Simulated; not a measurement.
## The (211) face of bcc Ta (12-atom slab): surface electronic structure

Wanted: the bands by layer, the work function or ionisation potential, and valence spectra of the (211) face of bcc Ta (12-atom slab).

Calculated with an electronic-structure code; DFT, PBEsol, plane-wave PAW, default files, scalar-relativistic, in the first sound run; inputs show where later runs differ.

Report form: the programs' logs are mostly left out.

## Step 1: Set-up

The structure is cubic, space group Im-3m (No. 229). The conventional cell has a = 3.303 Å, b = 3.303 Å, c = 3.303 Å, α = 90.00°, β = 90.00°, γ = 90.00°. Nearest to Ta lie 8 Ta at 2.86 Å.

## Step 2: The crystal that the slab is cut from

The crystal itself, as given and without relaxation, is the reference for what the surface changes.

Contents of input.yaml:

```yaml
crystal:
  lattice:
    - [-1.65128, 1.65128, 1.65128]
    - [1.65128, -1.65128, 1.65128]
    - [1.65128, 1.65128, -1.65128]
  atoms:
    - { symbol: Ta, position: [0.0, 0.0, 0.0] }
kpoints:
  mp_grid: { grid: [16, 16, 16] }
scf:
  occupations: { method: fermi_dirac, width: 0.05 }
  n_extra_bands: 12
hamiltonian:
  xc: pbesol
  pseudopotentials: { kind: paw }
output:
  forces: true
  stress: true
  dos:
    projected: true
    de: 0.05
    e_range: [-30, 12]
    nscf_kmesh: { grid: [24, 24, 24] }
```

Launch:

```
$ dft run input.yaml --threads 4 --pin off --max-ram 14336MiB --backend cpu --events-out ev --progress --plain --runs-dir out
```

It took 1.7 s on 4 threads of Arm Neoverse V2, shared host; peak memory 0.31 GiB; 5.6 s of CPU time.

This step gave:

```
free energy                                    : -9806.4973 eV
energy at zero smearing                        : -9806.4909 eV
smearing term TS                               : 0.01276 eV
Fermi energy                                   : 18.45 eV
symmetry operations                            : 48
pressure                                       : -3.647 GPa
zero of energy                                 : Fermi level
share of occupied states in no projected shell : 0.0172 of the occupied states in the window
DOS at the Fermi level                         : 1.310 states/eV/cell
```

The DOS has structure finer than the step of the table below, so its rows give means over 0.5 eV, whole bins alone (the curve runs from -9.38 to 11.9 eV). Peaks (eV: height): total -2.77: 1.22, -1.38: 2.50, -0.28: 2.19, 4.92: 3.12; Ta 5d -2.77: 1.05, -1.38: 2.42, -0.28: 1.85, 4.83: 2.90; Ta 6s -4.28: 0.248, -0.28: 0.209, 5.12: 0.284, 9.32: 0.237; Ta 6p* -0.28: 0.132, 8.62: 0.195, 9.22: 0.230.

* holds the states left over by the projection beside any projected weight of its own. DOS against E, zero at the Fermi level; means over each step; values in states/eV/cell:

```tsv
E (eV)	total	Ta 5d	Ta 6s	Ta 6p*
-8.5	0	0	0	0
-8.0	0.00378	0	0.00377	1.4e-5
-7.5	0.0374	1.2e-4	0.0369	4.0e-4
-7.0	0.0633	8.8e-4	0.0612	0.00125
-6.5	0.0875	0.00307	0.0820	0.00237
-6.0	0.115	0.00812	0.103	0.00368
-5.5	0.149	0.0190	0.125	0.00519
-5.0	0.203	0.0444	0.152	0.00702
-4.5	0.385	0.173	0.203	0.00976
-4.0	0.636	0.397	0.226	0.0128
-3.5	0.769	0.571	0.183	0.0155
-3.0	1.05	0.878	0.146	0.0226
-2.5	0.703	0.625	0.0611	0.0163
-2.0	0.368	0.343	0.0130	0.0112
-1.5	1.63	1.57	0.0115	0.0431
-1.0	1.42	1.34	0.0364	0.0441
-0.5	1.55	1.36	0.108	0.0855
0.0	1.42	1.20	0.122	0.0937
0.5	0.778	0.655	0.0508	0.0721
1.0	0.334	0.249	0.0234	0.0609
1.5	0.306	0.270	0.00820	0.0272
2.0	0.567	0.535	0.0176	0.0152
2.5	0.730	0.689	0.0200	0.0205
3.0	0.891	0.848	0.0185	0.0239
3.5	1.07	1.03	0.0169	0.0258
4.0	1.14	1.10	0.0148	0.0231
4.5	1.35	1.28	0.0415	0.0218
5.0	2.27	2.01	0.193	0.0598
5.5	0.694	0.496	0.125	0.0726
6.0	0.495	0.343	0.0823	0.0700
6.5	0.434	0.305	0.0660	0.0628
7.0	0.351	0.231	0.0623	0.0584
7.5	0.390	0.221	0.0852	0.0841
8.0	0.425	0.192	0.0980	0.134
8.5	0.401	0.120	0.109	0.173
9.0	0.399	0.0920	0.132	0.176
9.5	0.383	0.0706	0.171	0.142
10.0	0.282	0.0456	0.101	0.135
10.5	0.507	0.0666	0.187	0.253
11.0	0.494	0.0617	0.189	0.243
11.5	0.494	0.0592	0.190	0.245
```

The spectra weight each projected shell by its atomic cross section (Dirac–Hartree–Slater) and angular factor, for linear light with the analyser at 0° from the polarisation. Broadening, on top of any smearing of the DOS itself: a Gaussian of 0.6 eV and a Lorentzian of 0.2 eV plus 0.03 times the binding energy (full widths), Fermi edge at 77 K. The files freeze Ta 4f, so the spectra stop above those lines. Curves are cut 10 eV under the photon energy, above any shell that the free atom's threshold puts out of reach, or at the lower edge of the window: 9.4 eV at 21.2 eV, 9.4 eV at 40.8 eV, 9.4 eV at 1486.7 eV, 9.4 eV at 2984.3 eV and 9.4 eV at 5950 eV. Dipole terms alone, which is rough above 3 keV; no background, satellites or final-state effects.

How the area divides among the shells (%):

```tsv
shell	21.2 eV	40.8 eV	1486.7 eV	2984.3 eV	5950 eV
Ta 6s	0.0	0.1	4.4	6.3	11.8
Ta 5d	99.6	99.7	95.3	93.3	87.5
```

At this lattice the functional leaves a pressure of -3.6 GPa, which narrows the bands against the functional's own equilibrium. At the Fermi level the DOS is 1.31 states/eV a cell, and on the broadened curves Ta 5d holds 85 % of the total there.

## Step 3: Relaxing the atoms

System of this step: Ta. The cell holds 12 atoms: 12 Ta. Its edges and angles: a = 5.477 Å, b = 7.385 Å, c = 28.831 Å, α = 90.0°, β = 90.0°, γ = 160.7°. It derives from Ta. How the cell was made: stoichiometric; both faces alike. Regions: L1, 1 atom (1 Ta); L2, 1 atom (1 Ta); L3, 1 atom (1 Ta); mid, 2 atoms (2 Ta); rest, 7 atoms (7 Ta). Vacuum lies along c.

The cut or typed positions aren't at rest, and spectra shift with geometry, so the relaxation comes first. 4 atoms are held to stand for the bulk.

Contents of input.yaml:

```yaml
crystal:
  lattice:
    - [5.4766761838, 0.0, 0.0]
    - [-6.970315143, 2.4391022067, 0.0]
    - [0.0, 0.0, 28.8309092157]
  atoms:
    - { symbol: Ta, position: [0.083333333, 0.083333333, 0.757205021] }
    - { symbol: Ta, position: [0.75, 0.25, 0.710440472] }
    - { symbol: Ta, position: [0.416666667, 0.416666667, 0.663675922] }
    - { symbol: Ta, position: [0.083333333, 0.583333333, 0.616911373] }
    - { symbol: Ta, position: [0.75, 0.75, 0.570146824] }
    - { symbol: Ta, position: [0.416666667, 0.916666667, 0.523382275] }
    - { symbol: Ta, position: [0.083333333, 0.083333333, 0.476617725] }
    - { symbol: Ta, position: [0.75, 0.25, 0.429853176] }
    - { symbol: Ta, position: [0.416666667, 0.416666667, 0.383088627] }
    - { symbol: Ta, position: [0.083333333, 0.583333333, 0.336324078] }
    - { symbol: Ta, position: [0.75, 0.75, 0.289559528] }
    - { symbol: Ta, position: [0.416666667, 0.916666667, 0.242794979] }
kpoints:
  mp_grid: { grid: [16, 16, 1] }
scf:
  occupations: { method: fermi_dirac, width: 0.05 }
  n_extra_bands: 11
hamiltonian:
  xc: pbesol
  pseudopotentials: { kind: paw }
output:
  forces: true
  write_potential: true
  volumetric_format: []
relax:
  f_tol: 0.03
  max_steps: 45
  constraints: [{ sites: [4, 5, 6, 7] }]
```

Elapsed: 3.1 min, on 4 threads; peak memory 2.2 GiB; 12 min of CPU time.

Relaxation path:

```tsv
step	energy less that of the first step (eV)	largest force component (eV/Å)
1	0.0000	1.4701
2	-0.3468	0.6166
3	-0.3807	0.3461
4	-0.4343	0.0667
5	-0.4373	0.0081
```

The run keeps the 4 symmetry operations that it works with, so distortions that break them were not tested.

The atoms that moved most (Å):

```tsv
atom	dx	dy	dz	length
Ta1	-0.077	0.126	-0.272	0.310
Ta12	0.077	-0.126	0.272	0.310
Ta2	0.026	-0.043	-0.051	0.072
Ta11	-0.026	0.043	0.051	0.072
Ta3	-0.009	0.014	-0.060	0.063
Ta10	0.009	-0.014	0.060	0.063
Ta4	-0.003	0.005	-0.042	0.042
Ta9	0.003	-0.005	0.042	0.042
```

Numbers from this step:

```
free energy               : -117673.1055 eV
energy at zero smearing   : -117673.0371 eV
smearing term TS          : 0.1367 eV
Fermi energy              : 8.717 eV
symmetry operations       : 4
work function, upper face : 4.030 eV
work function, lower face : 4.030 eV
```

The relaxation ends 36 meV an atom lower, with a largest force component of 0.0081 eV/Å on the free atoms.

(Continued in part 2 of 3.)

[Logs are printed without paths, hosts, clocks, repeated set-up lines and the standing remarks that a program may print on its own settings, such as how far it seeks lower states.]

[Hosts, paths, dates, database ids (printed as entryN), source tags and the programs' standing remarks are cut or masked in the printed files.]

[Maps of the electrostatic potential energy from the program leave out the sawtooth potential of an applied field or a dipole correction, so their vacuum need not be flat; work functions include it.]
